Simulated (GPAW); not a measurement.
# SrCl2 (Fm-3m): changed settings of a GW run in GPAW

What do changed inputs do to GW on SrCl2 (Fm-3m)?

Main program and level: GPAW 26.7.0; LDA and many-body steps on it, plane waves.

## 1. Starting point

It takes space group Fm-3m (No. 225, cubic). Conventional cell: a = 6.977 Å, b = 6.977 Å, c = 6.977 Å, α = 90.00°, β = 90.00°, γ = 90.00°. Nearest to Sr lie 8 Cl at 3.02 Å. Cl has 4 Sr at 3.02 Å nearest. Farther neighbours and most contacts between anions are not listed.

Structure file:

```
Sr Cl
1.0
     0.00000    3.48835    3.48835
     3.48835    0.00000    3.48835
     3.48835    3.48835    0.00000
Sr Cl
1 2
Direct
  0.00000 0.00000 0.00000
  0.25000 0.25000 0.25000
  0.75000 0.75000 0.75000
```

The cell and positions come from the Crystallography Open Database and are kept as given unless a step says otherwise.

## 2. Base

This step: GPAW 26.7.0; G0W0 on LDA, plane waves, PAW.

G0W0 replaces the xc potential by the self-energy, built once from these orbitals. Only a window of levels is corrected, while the sums run over the empty bands that the input names.

File run.py:

```python
import json
import numpy as np
from gpaw.mpi import world
from gpaw.response.g0w0 import G0W0

gw = G0W0('full.gpw',
    filename='gw',
    kpts=[0, 5],
    bands=(10, 14),
    ecut=65,
    nbands=101,
    integrate_gamma='WS',
    mpa={'npoles': 4, 'wrange': [0, 40], 'varpi': 20.0, 'eta0': 0.01, 'eta_rest': 1.0, 'alpha': 1})
gw.calculate()
res = {mode: {k: v for k, v in r.items() if k != 'sigma_eskwn'}
       for mode, r in gw.all_results.items()}

if world.rank == 0:
    with open('result.json', 'w') as f:
        json.dump(res, f, default=lambda x: x.tolist())
```

On the command line:

```
mpirun -n 4 gpaw python run.py
```

Numbers of over 12 decimals in the logs are rounded to 6 here.

The log of the run:

```text
Using integrator: PointIntegrator
FrequencyGridDescriptor(from 0.000+0.010j to 40.000+20.000j eV, 8 points)
Nonperiodic BCs:  [False False False]
Using integrator: PointIntegrator
FrequencyGridDescriptor(from 0.000+0.010j to 40.000+20.000j eV, 8 points)
Nonperiodic BCs:  [False False False]
  ___  _ _ _
 |   || | | |
 | | || | | |
 |__ ||_____|
 |___|

BZ k-points: Symmetries present (total): 48

  [... matrices ...]
64 k-points: 4 x 4 x 4 Monkhorst-Pack grid + [1/8,1/8,1/8]
8 k-points in the irreducible part of the Brillouin zone
       k-points in crystal coordinates                weights
   0:     0.00000000    0.00000000    0.00000000          1/64
   1:     0.25000000    0.25000000    0.00000000          6/64
   2:     0.25000000    0.25000000    0.25000000          8/64
   3:     0.50000000    0.25000000   -0.25000000          6/64
   4:     0.50000000    0.25000000    0.25000000         12/64
   5:     0.50000000    0.50000000    0.00000000          3/64
   6:     0.50000000    0.50000000    0.25000000         24/64
   7:     0.50000000    0.50000000    0.50000000          4/64

Distributing spins, k-points and bands (1 x 2 x 4) over 4 processes
Number of blocks: 1

Quasi particle states:
k-points (IBZ indices): [0, 5]
Band range: (10, 14)
  [... matrices ...]
Computational parameters:
Plane wave cut-off: 65 eV
Number of bands: 101
Coulomb cutoff: None
Broadening: 0.1 eV

fxc modes: GW
Kernel: RPA
Using multipole approximation:
  Number of poles: 4
  Energy range: Re(E[-1]) = 1.470 Hartree
  Imaginary range: Im(E[-1]) = 0.735 Hartree
  Imaginary shift: Im(E[1]) = 0.037 Hartree
  Imaginary Origin shift: Im(E[0])= 0.000 Hartree
Summing all q:

Calculating screened Coulomb potential
No Coulomb truncation
FrequencyGridDescriptor(from 0.000+0.010j to 40.000+20.000j eV, 8 points)
Removing empty qpoint cache files...

Calculating chi0 body with:
    Ground state adapter containing:
    Number of spins: 1
    Number of kpoints: 64
    Number of irreducible kpoints: 8
    Number of completely occupied states: 12
    Number of partially occupied states: 12
    Occupied states memory: 2.861023 M / cpu

    Linear response parametrization:
    q_c: [0.0, 0.0, 0.0]
    Number of frequency points: 8
    Planewave cutoff: 65.0
    Number of bands: 101
    Number of planewaves: 113
    Broadening (eta): 1e-06
    comm.size: 4
    kncomm.size: 4
    blockcomm.size: 1

    Memory estimate of potentially large arrays:
        chi0_wGG: 1.558716 M / cpu
Integrating chi0 body.

Symmetries of q_c:
    Direct symmetries (Uq -> q): 48
    Indirect symmetries (TUq -> q): 0
In total 48 allowed symmetries.

  [... matrices ...]
8 groups of equivalent kpoints. 87.5% reduction.

Integral kind: response function
Integrating chi0 head and wings.

Symmetries of q_c:
    Direct symmetries (Uq -> q): 48
    Indirect symmetries (TUq -> q): 0
In total 48 allowed symmetries.

  [... matrices ...]
8 groups of equivalent kpoints. 87.5% reduction.

Integral kind: response function wings

Calculating chi0 body with:
    Ground state adapter containing:
    Number of spins: 1
    Number of kpoints: 64
    Number of irreducible kpoints: 8
    Number of completely occupied states: 12
    Number of partially occupied states: 12
    Occupied states memory: 2.861023 M / cpu

    Linear response parametrization:
[... the further q-points ...]

Results:
f:      Occupation numbers
eps:     KS-eigenvalues [eV]
vxc:     KS vxc [eV]
exx:     Exact exchange [eV]
sigma:   Self-energies [eV]
dsigma:  Self-energy derivatives
Z:       Renormalization factors
qp:      QP-energies [eV]

k-point 0 (0): (0.000, 0.000, 0.000)                GW
band       f     eps     vxc     exx   sigma  dsigma       Z      qp
                                                                   GW
  10   1.000   1.091 -16.951 -21.000   2.582  -0.257   0.796  -0.076
  11   1.000   1.091 -16.951 -21.000   2.582  -0.257   0.796  -0.076
  12   0.000   6.321  -9.853  -5.339  -3.178  -0.173   0.852   7.460
  13   0.000   7.284 -11.111  -5.647  -3.326  -0.189   0.841   9.082

k-point 1 (5): (0.500, 0.500, 0.000)                GW
band       f     eps     vxc     exx   sigma  dsigma       Z      qp
                                                                   GW
  10   1.000   1.031 -16.820 -20.818   2.564  -0.258   0.795  -0.110
  11   1.000   1.437 -17.371 -21.317   2.550  -0.255   0.797   0.325
  12   0.000   6.604  -9.757  -4.887  -3.146  -0.179   0.848   8.066
  13   0.000   8.274 -12.906  -7.106  -3.421  -0.196   0.836  10.263
```

Elapsed: 39 s, on 4 MPI ranks of Arm Neoverse V1, shared host; peak memory 1.2 GiB.

This step gave:

* G0W0 gap on the points computed: 7.135 eV
* least direct G0W0 gap on the computed points: 7.536 eV
* Z at the valence top: 0.7970
* Z at the conduction bottom: 0.8524
* starting gap on the mesh: 4.883 eV
* k of the valence top: 0.5, 0.5, 0
* k of the conduction bottom: 0, 0, 0

The gap on the mesh goes from 4.88 eV to 7.14 eV, a correction of +2.25 eV.

## 3. Number of poles

run.py: that of step 2 with these lines changed.

```diff
@@ -12,3 +12,3 @@
     integrate_gamma='WS',
-    mpa={'npoles': 4, 'wrange': [0, 40], 'varpi': 20.0, 'eta0': 0.01, 'eta_rest': 1.0, 'alpha': 1})
+    mpa={'npoles': 2, 'wrange': [0, 30], 'varpi': 20.0, 'eta0': 0.01, 'eta_rest': 1.0, 'alpha': 1})
 gw.calculate()
```

On the command line:

```
mpirun -n 4 gpaw python run.py
```

The log of the run:

```text
Using integrator: PointIntegrator
FrequencyGridDescriptor(from 0.000+0.010j to 30.000+20.000j eV, 4 points)
Nonperiodic BCs:  [False False False]
Using integrator: PointIntegrator
FrequencyGridDescriptor(from 0.000+0.010j to 30.000+20.000j eV, 4 points)
Nonperiodic BCs:  [False False False]
  ___  _ _ _
 |   || | | |
 | | || | | |
 |__ ||_____|
 |___|

BZ k-points: Symmetries present (total): 48

  [... matrices ...]
64 k-points: 4 x 4 x 4 Monkhorst-Pack grid + [1/8,1/8,1/8]
8 k-points in the irreducible part of the Brillouin zone
       k-points in crystal coordinates                weights
   0:     0.00000000    0.00000000    0.00000000          1/64
   1:     0.25000000    0.25000000    0.00000000          6/64
   2:     0.25000000    0.25000000    0.25000000          8/64
[...]
6:     0.50000000    0.50000000    0.25000000         24/64
   7:     0.50000000    0.50000000    0.50000000          4/64

Distributing spins, k-points and bands (1 x 2 x 4) over 4 processes
Number of blocks: 1

Quasi particle states:
k-points (IBZ indices): [0, 5]
Band range: (10, 14)
  [... matrices ...]
Computational parameters:
Plane wave cut-off: 65 eV
Number of bands: 101
Coulomb cutoff: None
Broadening: 0.1 eV

fxc modes: GW
Kernel: RPA
Using multipole approximation:
  Number of poles: 2
  Energy range: Re(E[-1]) = 1.102 Hartree
  Imaginary range: Im(E[-1]) = 0.735 Hartree
  Imaginary shift: Im(E[1]) = 0.037 Hartree
  Imaginary Origin shift: Im(E[0])= 0.000 Hartree
Summing all q:

Calculating screened Coulomb potential
No Coulomb truncation
FrequencyGridDescriptor(from 0.000+0.010j to 30.000+20.000j eV, 4 points)
Removing empty qpoint cache files...

Calculating chi0 body with:
    Ground state adapter containing:
    Number of spins: 1
[...]
Number of frequency points: 4
    Planewave cutoff: 65.0
    Number of bands: 101
    Number of planewaves: 113
    Broadening (eta): 1e-06
    comm.size: 4
    kncomm.size: 4
    blockcomm.size: 1

    Memory estimate of potentially large arrays:
        chi0_wGG: 0.779358 M / cpu
Integrating chi0 body.

Symmetries of q_c:
    Direct symmetries (Uq -> q): 48
    Indirect symmetries (TUq -> q): 0
In total 48 allowed symmetries.

  [... matrices ...]
8 groups of equivalent kpoints. 87.5% reduction.

Integral kind: response function
Integrating chi0 head and wings.

Symmetries of q_c:
    Direct symmetries (Uq -> q): 48
    Indirect symmetries (TUq -> q): 0
In total 48 allowed symmetries.

  [... matrices ...]
8 groups of equivalent kpoints. 87.5% reduction.

Integral kind: response function wings

Calculating chi0 body with:
    Ground state adapter containing:
    Number of spins: 1
    Number of kpoints: 64
    Number of irreducible kpoints: 8
    Number of completely occupied states: 12
    Number of partially occupied states: 12
    Occupied states memory: 2.861023 M / cpu

    Linear response parametrization:
[... the further q-points ...]

Results:
f:      Occupation numbers
eps:     KS-eigenvalues [eV]
vxc:     KS vxc [eV]
exx:     Exact exchange [eV]
sigma:   Self-energies [eV]
dsigma:  Self-energy derivatives
Z:       Renormalization factors
qp:      QP-energies [eV]

k-point 0 (0): (0.000, 0.000, 0.000)                GW
band       f     eps     vxc     exx   sigma  dsigma       Z      qp
                                                                   GW
  10   1.000   1.091 -16.951 -21.000   2.573  -0.244   0.804  -0.095
  11   1.000   1.091 -16.951 -21.000   2.573  -0.244   0.804  -0.095
  12   0.000   6.321  -9.853  -5.339  -3.230  -0.168   0.856   7.420
[...]
k-point 1 (5): (0.500, 0.500, 0.000)                GW
band       f     eps     vxc     exx   sigma  dsigma       Z      qp
                                                                   GW
[...]
12   0.000   6.604  -9.757  -4.887  -3.175  -0.172   0.853   8.050
  13   0.000   8.274 -12.906  -7.106  -3.420  -0.187   0.842  10.279
```

Run time: 34 s. Hardware: 4 MPI ranks; peak memory 1.1 GiB.

This step gave:

```
G0W0 gap on the points computed              : 7.109 eV
least direct G0W0 gap on the computed points : 7.515 eV
Z at the valence top                         : 0.8046
Z at the conduction bottom                   : 0.8562
starting gap on the mesh                     : 4.883 eV
k of the valence top                         : 0.5, 0.5, 0
k of the conduction bottom                   : 0, 0, 0
```

Against G0W0 in GPAW (4×4×4 mesh, 101 bands, screening to 65 eV, multipole), the gap moves by −0.026 eV.

## 4. The runs together

Times are wall times on 4 MPI ranks of Arm Neoverse V1, shared host, good to a factor of about two.

```tsv
run	mesh	bands	screening cutoff (eV)	DFT gap (eV)	gap on the mesh (eV)	direct (eV)	time
base	4×4×4	101	65	4.883	7.135	7.536	39 s
number of poles	4×4×4	101	65	4.883	7.109	7.515	34 s
```

## 5. Results

```
base            : 7.135 eV
number of poles : 7.109 eV
known limits    : not at the basis limit; no spin-orbit coupling
```

**Reading.** Number of poles: −0.026 eV against base. Bands and cutoff are finite, so the gap is not at the basis limit. The miss can reach some tenths of an eV and take either sign; the mesh is an error of its own. These stock PAW sets were not made for GW. In the G0W0 runs levels were corrected at 2 k points alone, so a gap called «on the mesh» is the least over those, and an edge elsewhere would be missed. The many-body steps are scalar-relativistic: spin-orbit coupling is not in them.

[Paths, hosts, dates, memory and timing lines, banners, echoed tables and standing remarks are left out of the program output.]

[Logs are printed without paths, hosts, clocks, repeated set-up lines and the standing remarks that a program may print on its own settings, such as how far it seeks lower states.]

[Runs of the session that timed out or met a known fault of the program may be left out.]

[Hosts, paths, dates, database ids (printed as entryN), source tags and the programs' standing remarks are cut or masked in the printed files.]
